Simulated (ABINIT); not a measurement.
CdS (Hawleyite), treated twice.

The structure is cubic, space group F-43m (No. 216). Conventional cell: a = 5.833 Å, b = 5.833 Å, c = 5.833 Å, α = 90.00°, β = 90.00°, γ = 90.00°. Nearest to Cd lie 4 S at 2.53 Å. S has 4 Cd at 2.53 Å nearest. Farther neighbours and most contacts between anions are not listed.

```xyz
2
Lattice="0.0000 2.9165 2.9165 2.9165 0.0000 2.9165 2.9165 2.9165 0.0000" Properties=species:S:1:pos:R:3 pbc="T T T"
Cd    0.0000    0.0000    0.0000
S     1.4582    1.4583    1.4582
```

The cell and positions come from the Crystallography Open Database and are kept as given unless a step says otherwise.

The first (ABINIT, G0W0 on PBE, norm-conserving files, 4×4×4 mesh, 93 bands, screening to 136.1 eV, Godby-Needs plasmon pole) moved the gap on the mesh from 1.14 eV to 2.05 eV.

Question: What gap does the second give (ABINIT, self-consistent COHSEX on PBE, norm-conserving files, 4×4×4 mesh, 93 bands, screening to 136.1 eV, static, carried to self-consistency)?

3.19 eV, that is +1.14 eV from the first. The static self-energy lacks the factor Z, and iterating it weakens the screening, so it overshoots.

The 4×4×4 mesh is coarse for this cell, which bears on the long-range parts of exchange and screening.

In the updated screening the q = 0 part is built from Kohn-Sham bands under a rigid shift, the other q from the quasiparticle levels.

Wall times in the study that this comes from, which may hold more runs than are used here (ABINIT, PBE, CdS, 2 atoms, cutoff 47 Ha), all on 8 MPI ranks of Intel Xeon Platinum 8581C at 2.10GHz (Emerald Rapids), shared host:

| run | k-mesh | bands | screening cutoff | frequencies | runs | wall time |
| --- | --- | --- | --- | --- | --- | --- |
| SCF | 6×6×6 | – | – | – | 1 | 9.4 s |
| states at fixed density | 4×4×4 | 101 | – | – | 1 | 18 s |
| screening | 4×4×4 | 93 | 5 Ha | plasmon pole | 1 | 14 s |
| G0W0 self-energy | 4×4×4 | 93 | 5 Ha | plasmon pole | 1 | 3.5 s |
| self-consistent COHSEX self-energy, one cycle | 4×4×4 | 93 | 5 Ha | – | 8 | 50 to 54 s each |
| screening, one cycle | 4×4×4 | 93 | 5 Ha | – | 14 | 3.8 to 12 s each |

Each time is that of one step. Some steps read the files of earlier runs, which need not all be listed here.

[Paths, hosts, dates, memory and timing lines, banners, echoed tables and standing remarks are left out of the program output.]

[Logs are printed without paths, hosts, clocks, repeated set-up lines and the standing remarks that a program may print on its own settings, such as how far it seeks lower states.]

[Runs of the session that timed out or met a known fault of the program may be left out.]

[Hosts, paths, dates, database ids (printed as entryN), source tags and the programs' standing remarks are cut or masked in the printed files.]

[G0W0 gaps are taken among the corrected bands and points alone; a level outside them can change the order at an edge.]

[Where the unnamed code stands beside ABINIT at settings called matched, ABINIT's density can come from a denser mesh and the files from another edition; pairs whose starting gaps differed by over 0.03 eV were left out, so agreement reads better than it is.]
